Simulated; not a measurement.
# V_Mg-Cl_F in MgF2 (P4_2/mnm), charge 0, part 2 of 2

Aim: the structure, spin and electronic states of V_Mg-Cl_F in MgF2 (P4_2/mnm) with charge 0. The model is a cell of 72 host atoms with 1 site emptied and Cl put on another atom's site.

Plane-wave PAW DFT, PBEsol; relaxation and single points of a defect supercell.

So far. Step 2 (Relaxation, PBEsol): Among the atoms that came to bonding distance: F34–Cl70 1.91 Å (from 2.82); F48–Cl70 1.91 Å (from 2.82).

## 3. Single point

Level of this step: plane-wave PAW DFT, PBEsol; single point of a neutral defect supercell on the structure relaxed with PBEsol; PAW set soft_1.

The relaxed structure is kept and the sampling changed to a 2×2×2 shifted mesh. This run also reports how far each state near the gap is spread.

The sampling is now a 2×2×2 shifted mesh.

The input, q0.point/input.yaml:

```yaml
crystal:
  checkpoint: "../q0.relax_smeared.run"
  host: checkpoint
basis:
  ecutwfc: 420
  xc_grid: 2
hamiltonian:
  xc: pbesol
  pseudopotentials: { kind: paw, paw: { folder: soft_1 }, xc_functional: pbe }
kpoints:
  mp_grid: { grid: [2, 2, 2], shift: [0.5, 0.5, 0.5] }
scf:
  occupations: { method: fermi_dirac, width: 0.01 }
  max_iter: 60
output:
  forces: true
  eigenvalues: true
  charged_corrections:
    epsilon: [2.03, 2.03, 2.06]
    static_epsilon: [5.73, 5.73, 4.84]
    defect_position: [0.575866, 0.575866, 0.666667]
  eigenstates: { localisation: true }
  populations: true
  band_densities: [{ bands: [v1, v1] }, { bands: [c1, c1] }]
  write_density: true
  write_potential: true
  volumetric_format: npy
  elf: true
checkpoint:
  read: "../q0.relax_smeared.run"
  write: "../q0.point.run"
  compress: false
  write_wavefunctions: false
  write_every: 100000
```

The run is started by

```sh
$ dft run input.yaml --threads 4 --pin off --max-ram 15073MiB --backend cpu --events-out ev --progress --plain --runs-dir out
```

Numbers of over 12 decimals in the logs are rounded to 6 here.

What it wrote:

```text
[...]
crystal.checkpoint: the structure is that of <dir>, a `relax` run, at its step 15: its result, under pbesol at a charge of 0 e; 71 atoms read, 0 with a starting moment; crystal.structure_sha256 for this input is
[...]
Crystal: 71 atoms, lattice volume = 791.292 Å³
Basis set: ecut = 420 eV, 15483 PW (Γ), exchange–correlation on 128×128×128 points (8 copies of the dense FFT grid, shifted against one another)
Bands: 354, of which v1, the nominal top of the filled ones, is band 283 counted from 1 (282 counted from 0)
Symmetry: 1 space group operations
[...]
k-points: 4 of 8 (time reversal used)
[...]
Stability of the state it starts from, as read at its close in the unpolarized treatment: not read negative (Ritz values of 1 − χ₀K, real part plus size of imaginary part, from 1.0 to 1.2, by its mixing steps under no symmetry)
[...]
iter 1 solved again at ethr=4.45e-8 eV; its pass at ethr=3.10e-3 eV (dr2=2.52e-4 eV) is discarded
[...]
SCF iter   3: F=-82768.861610 eV  HF=-82768.861610 eV  |F-HF|=8.73e-10  |Δ(HF+E_count)|=   4.08e-7  Δρ=4.33e-6  dr2=7.71e-8  ethr=1.77e-11  ⟨swp⟩=12.0  Hψ=10129  notcnv=0
SCF 1 converged in 3 iterations: F = -82768.861610 eV  dr2 = 7.71e-8
[...]
SCF converged after 3 iterations
Free energy (F): -82768.861610 eV
[...]
Internal energy: -82768.861610 eV  (E = F + TS)
E sigma→0 (E₀):  -82768.861610 eV
Fermi energy:    4.777600 eV
[...]
--- Forces (eV/Å), atoms counted from 1 ---
  atom   1  Mg     0.00251094     0.00418882     0.00004661
  atom   2  Mg    -0.01589103    -0.00945670     0.00675554
  [... 12 atoms left out ...]
  atom  15  F     -0.00323857    -0.00563256    -0.00131279
  [... 12 atoms left out ...]
  atom  28  F     -0.00002059    -0.00759275    -0.00049561
  [... 5 atoms left out ...]
  atom  34  F     -0.00596005     0.00906611     0.00875583
  [... 13 atoms left out ...]
  atom  48  F      0.00664004    -0.00694929     0.00364061
  [... 5 atoms left out ...]
  atom  54  F     -0.00888834     0.00371520    -0.00304256
  [... 6 atoms left out ...]
  atom  61  Mg     0.01076553     0.01464446    -0.00410319
  atom  62  Mg     0.00038090     0.00878870     0.01073179
  [... 2 atoms left out ...]
  atom  65  F     -0.00260148     0.00740366    -0.00932682
  [... 1 atom left out ...]
  atom  67  Mg     0.00975516     0.00148813     0.00016171
  [... 2 atoms left out ...]
  atom  70  Cl     0.00019278    -0.00169947    -0.00065280
  [... 1 atom left out ...]
  max |Σ_I F_I| component: 1.15e-4 eV/Å
--- Band table (eV) ---
[...]
[... further k-points left out ...]
--- Löwdin populations: 71 sites ---
  site symbol       q [e]
     0     Mg      8.3445
     1     Mg      8.3437
  [... 12 atoms left out ...]
    14      F      7.7880
  [... 12 atoms left out ...]
    27      F      7.7928
  [... 5 atoms left out ...]
    33      F      7.5046
  [... 13 atoms left out ...]
    47      F      7.5058
  [... 5 atoms left out ...]
    53      F      7.7927
  [... 6 atoms left out ...]
    60     Mg      8.3460
    61     Mg      8.3437
  [... 2 atoms left out ...]
    64      F      7.7757
  [... 1 atom left out ...]
    66     Mg      8.3458
  [... 2 atoms left out ...]
    69     Cl      6.6393
  [... 1 atom left out ...]
  spilling = 0.004364 (of n_electrons = 566.000000)
--- Band densities, each state counted as filled ---
  window                                       electrons  max residual (eV)  cut levels
  bands: [v1, v1]                               2.000000            8.3e-10           0
  bands: [c1, c1]                               2.000000             2.5e-4           0
```

Elapsed: 76 s, on 4 threads of Arm Neoverse V2, shared host; peak memory 4.8 GiB; 5.1 min of CPU time.

The column dr2 measures how far the density is from self-consistency, as an energy; F and HF (Harris–Foulkes) agree once it is small.

Under PBEsol at a 2×2×2 shifted mesh the largest force component on this structure is 0.02 eV/Å.

From eigenstates.tsv, first k-point; energies on the run's zero. The participation number counts the atoms that a state is spread over, of 71; bands count from 0.

| spin | band | energy (eV) | occupation | participation | largest share on | share |
| --- | --- | --- | --- | --- | --- | --- |
| both | 277 | 2.454 | 2.00 | 4.9 | F28 | 0.34 |
| both | 278 | 2.487 | 2.00 | 4.8 | F54 | 0.35 |
| both | 279 | 2.540 | 2.00 | 4.7 | F28 | 0.30 |
| both | 280 | 2.670 | 2.00 | 2.0 | F15 | 0.70 |
| both | 281 | 3.186 | 2.00 | 3.8 | Cl70 | 0.46 |
| both | 282 | 3.626 | 2.00 | 3.3 | Cl70 | 0.47 |
| both | 283 | 5.929 | 0.00 | 2.8 | Cl70 | 0.53 |
| both | 284 | 9.494 | 0.00 | 43.9 | Mg61 | 0.06 |
| both | 285 | 10.437 | 0.00 | 29.8 | Mg61 | 0.09 |
| both | 286 | 10.834 | 0.00 | 53.6 | F47 | 0.03 |
| both | 287 | 10.976 | 0.00 | 56.3 | F30 | 0.03 |

Under PBEsol at the first k-point of a 2×2×2 shifted mesh, the highest filled state is spread over 3 of 71 atoms, and the lowest empty one, 2.30 eV above it, is spread over 3 of 71 atoms.

Valence electrons by atom (Löwdin), nearest atoms first, with the excess over far atoms of the same element, which can also hold differences between inequivalent host sites (the log counts sites from 0):

| atom | distance from the centre (Å) | electrons | excess |
| --- | --- | --- | --- |
| Cl70 | 0.32 | 6.639 | - |
| F48 | 1.97 | 7.506 | -0.271 |
| F34 | 1.97 | 7.505 | -0.272 |
| F28 | 2.73 | 7.793 | 0.016 |
| F54 | 2.74 | 7.793 | 0.016 |
| Mg61 | 2.89 | 8.346 | 0.001 |
| Mg67 | 2.90 | 8.346 | 0.001 |
| F15 | 3.08 | 7.788 | 0.012 |

Smooth density of the highest filled band in the ab plane at fractional z = 0.667, through the centre, with atoms of Mg and F and Cl within 0.45 Å of it.

Values in Å⁻³, 13 rows by 16 columns, each cell a mean:
```
0.00 0.00 0.00 0.00 0.00 0.00 0.00 0.00 0.00 0.00 0.00 0.00 0.00 0.00 0.00 0.00
0.00 0.00 0.00 0.00 0.00 0.00 0.00 0.00 0.00 0.00 0.00 0.00 0.00 0.00 0.00 0.00
0.00 0.00 0.00 0.00 0.00 0.00 0.00 0.00 0.00 0.00 0.00 0.00 0.00 0.00 0.00 0.00
0.00 0.00 0.00 0.00 0.00 0.00 0.00 0.01 0.02 0.01 0.00 0.00 0.00 0.00 0.00 0.00
0.00 0.00 0.00 0.00 0.00 0.00 0.01 0.07 0.18 0.06 0.00 0.00 0.00 0.00 0.00 0.00
0.00 0.00 0.00 0.00 0.00 0.00 0.01 0.13 0.25 0.15 0.10 0.02 0.00 0.00 0.00 0.00
0.00 0.00 0.00 0.00 0.00 0.00 0.00 0.01 0.06 0.27 0.13 0.02 0.00 0.00 0.00 0.00
0.00 0.00 0.00 0.00 0.00 0.00 0.00 0.00 0.01 0.03 0.01 0.00 0.00 0.00 0.00 0.00
0.00 0.00 0.00 0.00 0.00 0.00 0.00 0.00 0.00 0.00 0.00 0.00 0.00 0.00 0.00 0.00
0.00 0.00 0.00 0.00 0.00 0.00 0.00 0.00 0.00 0.00 0.00 0.00 0.00 0.00 0.00 0.00
0.00 0.00 0.00 0.00 0.00 0.00 0.00 0.00 0.00 0.00 0.00 0.00 0.00 0.00 0.00 0.00
0.00 0.00 0.00 0.00 0.00 0.00 0.00 0.00 0.00 0.00 0.00 0.00 0.00 0.00 0.00 0.00
0.00 0.00 0.00 0.00 0.00 0.00 0.00 0.00 0.00 0.00 0.00 0.00 0.00 0.00 0.00 0.00
```
Columns run along a (9.3 Å), rows up along b (9.3 Å). Atoms in or near the plane, at fractional coordinates: Mg at (0.00, 0.00), F at (0.34, 0.34), F at (0.15, 0.15), Mg at (0.00, 0.50), F at (0.35, 0.85), F at (0.15, 0.65), Mg at (0.50, 0.00), F at (0.85, 0.35), F at (0.65, 0.15), F at (0.84, 0.84), Cl at (0.55, 0.55).

Smooth density of the lowest empty band in the ab plane at fractional z = 0.667, through the centre, with atoms of Mg and F and Cl within 0.45 Å of it.

Values in Å⁻³, 13 rows by 16 columns, each cell a mean:
```
0.00 0.00 0.00 0.00 0.00 0.00 0.00 0.00 0.00 0.00 0.00 0.00 0.00 0.00 0.00 0.00
0.00 0.00 0.00 0.00 0.00 0.00 0.00 0.00 0.00 0.00 0.00 0.00 0.00 0.00 0.00 0.00
0.00 0.00 0.00 0.00 0.00 0.00 0.00 0.00 0.00 0.00 0.00 0.00 0.00 0.00 0.00 0.00
0.00 0.00 0.00 0.00 0.00 0.00 0.00 0.01 0.01 0.01 0.00 0.00 0.00 0.00 0.00 0.00
0.00 0.00 0.00 0.00 0.00 0.00 0.01 0.06 0.17 0.06 0.00 0.00 0.00 0.00 0.00 0.00
0.00 0.00 0.00 0.00 0.00 0.00 0.01 0.11 0.25 0.17 0.10 0.02 0.00 0.00 0.00 0.00
0.00 0.00 0.00 0.00 0.00 0.00 0.00 0.01 0.06 0.25 0.11 0.01 0.00 0.00 0.00 0.00
0.00 0.00 0.00 0.00 0.00 0.00 0.00 0.00 0.01 0.02 0.01 0.00 0.00 0.00 0.00 0.00
0.00 0.00 0.00 0.00 0.00 0.00 0.00 0.00 0.00 0.00 0.00 0.00 0.00 0.00 0.00 0.00
0.00 0.00 0.00 0.00 0.00 0.00 0.00 0.00 0.00 0.00 0.00 0.00 0.00 0.00 0.00 0.00
0.00 0.00 0.00 0.00 0.00 0.00 0.00 0.00 0.00 0.00 0.00 0.00 0.00 0.00 0.00 0.00
0.00 0.00 0.00 0.00 0.00 0.00 0.00 0.00 0.00 0.00 0.00 0.00 0.00 0.00 0.00 0.00
0.00 0.00 0.00 0.00 0.00 0.00 0.00 0.00 0.00 0.00 0.00 0.00 0.00 0.00 0.00 0.00
```
Columns run along a (9.3 Å), rows up along b (9.3 Å). Atoms in or near the plane, at fractional coordinates: Mg at (0.00, 0.00), F at (0.34, 0.34), F at (0.15, 0.15), Mg at (0.00, 0.50), F at (0.35, 0.85), F at (0.15, 0.65), Mg at (0.50, 0.00), F at (0.85, 0.35), F at (0.65, 0.15), F at (0.84, 0.84), Cl at (0.55, 0.55).

Electrostatic potential energy in the ab plane at fractional z = 0.667, through the centre, with atoms of Mg and F and Cl within 0.45 Å of it. With pseudopotentials it is smooth inside the atoms' cores, unlike the true potential.

Ten even steps from '_' (-45 eV) to '@' (11 eV), each cell a mean:
```
__..**%%@@@@@@@@@@@@%%==____..##%%@@@@@@@@@@@@%%==__
==**%%@@@@@@@@@@%%##%%##++==**%%@@@@@@@@@@@@%%%%##++
%%%%@@@@@@@@@@##::..==%%%%%%%%@@@@@@@@@@##----**%%%%
@@@@@@@@@@@@@@**..__--%%@@@@@@@@@@@@@@@@==____==%%@@
@@@@@@@@@@@@@@%%==--**@@@@@@@@@@@@@@@@@@**::::++@@@@
@@@@@@@@@@@@@@@@%%%%@@@@@@@@@@@@@@@@@@@@%%####@@@@@@
@@@@@@**++##@@@@@@@@@@@@@@@@@@@@@@@@@@@@@@@@@@@@@@@@
@@@@**::..--%%@@@@@@@@@@@@@@@@@@@@@@@@@@@@@@@@@@@@@@
@@@@**....--%%@@@@@@@@@@%%**++**%%@@@@@@@@@@@@@@@@@@
######++==##@@@@@@@@@@@@**::..::++%%@@@@@@@@@@@@%%##
..--##%%@@@@@@@@@@@@@@%%++......--%%@@@@@@@@@@%%**::
____++%%@@@@@@@@@@@@@@@@**::....++%%@@@@@@@@@@%%==__
__..**%%@@@@@@@@@@@@@@@@%%**++**%%@@@@@@@@@@@@%%++__
--++%%@@@@@@@@@@@@%%@@@@@@@@@@@@@@@@@@@@@@%%##%%##++
%%%%@@@@@@@@@@##----**@@@@@@@@@@@@@@@@@@%%--::==%%%%
@@@@@@@@@@@@@@++....==@@@@@@@@@@@@@@@@@@##..__::##@@
@@@@@@@@@@@@@@##--::**@@@@@@@@@@@@@@@@@@%%==::++@@@@
@@@@@@@@@@@@@@@@%%%%@@@@@@@@@@@@@@@@@@@@@@%%%%@@@@@@
@@@@@@##**%%@@@@@@@@@@@@@@@@@@@@****##@@@@@@@@@@@@@@
@@@@**::..==@@@@@@@@@@@@@@@@@@**::..--%%@@@@@@@@@@@@
@@@@++..__==@@@@@@@@@@@@@@@@@@**..__--%%@@@@@@@@@@@@
##%%##====##@@@@@@@@@@%%##**##%%++==##@@@@@@@@@@%%##
..==##%%@@@@@@@@@@@@%%++..__--##%%@@@@@@@@@@@@%%**::
____**%%@@@@@@@@@@@@%%::______**%%@@@@@@@@@@@@##--__
```
Columns run along a (9.3 Å; values clipped at the 3rd and 97th percentile), rows up along b (9.3 Å). Atoms in or near the plane, at fractional coordinates: Mg at (0.00, 0.00), F at (0.34, 0.34), F at (0.15, 0.15), Mg at (0.00, 0.50), F at (0.35, 0.85), F at (0.15, 0.65), Mg at (0.50, 0.00), F at (0.85, 0.35), F at (0.65, 0.15), F at (0.84, 0.84), Cl at (0.55, 0.55).

## 4. Summary of results

```yaml
charge: 0
total_moment: none, the run has no spin polarisation
energy_gained_in_the_first_finished_relaxation_of_this_state_as_set_up: 4.58 eV, from the randomly displaced start
largest_displacement_from_the_ideal_sites: 1.31 Å
atoms_nearest_to_the_centre: Cl 0.32, F 1.97, F 1.97, F 2.73, F 2.74, Mg 2.89, Mg 2.90 Å
highest_filled_state_at_the_first_k_point: spread over 3 of 71 atoms
lowest_empty_state_at_the_first_k_point: 2.30 eV above it, spread over 3 of 71 atoms
```

What this shows: At charge 0 the cell relaxes by 4.58 eV from its start (a figure that depends in part on that start) in its first finished relaxation; after the last one (PBEsol) atoms stand up to 1.31 Å from the ideal sites; at the first k-point the highest filled state is spread over 3 of 71 atoms and the lowest empty one lies 2.30 eV above it. The energy fell by 4.582 eV from the randomly displaced start; against the sites as typed, Cl70 ends farthest off, by 1.31 Å, once the mean shift is taken out. Fixed occupations did not converge here, and a width of 0.01 eV did. Keep in mind: PBEsol makes the gap too small and tends to spread out bound carriers.

[Logs are printed without paths, hosts, clocks, repeated set-up lines and the standing remarks that a program may print on its own settings, such as how far it seeks lower states.]

[Hosts, paths, dates, database ids (printed as entryN), source tags and the programs' standing remarks are cut or masked in the printed files.]

[A defect's name tells the site on which it was built; relaxed atoms can leave that site.]

[For some hosts the program warned that the k-mesh of the response run may be too coarse for force constants and the static dielectric constant; such warnings are not shown here.]
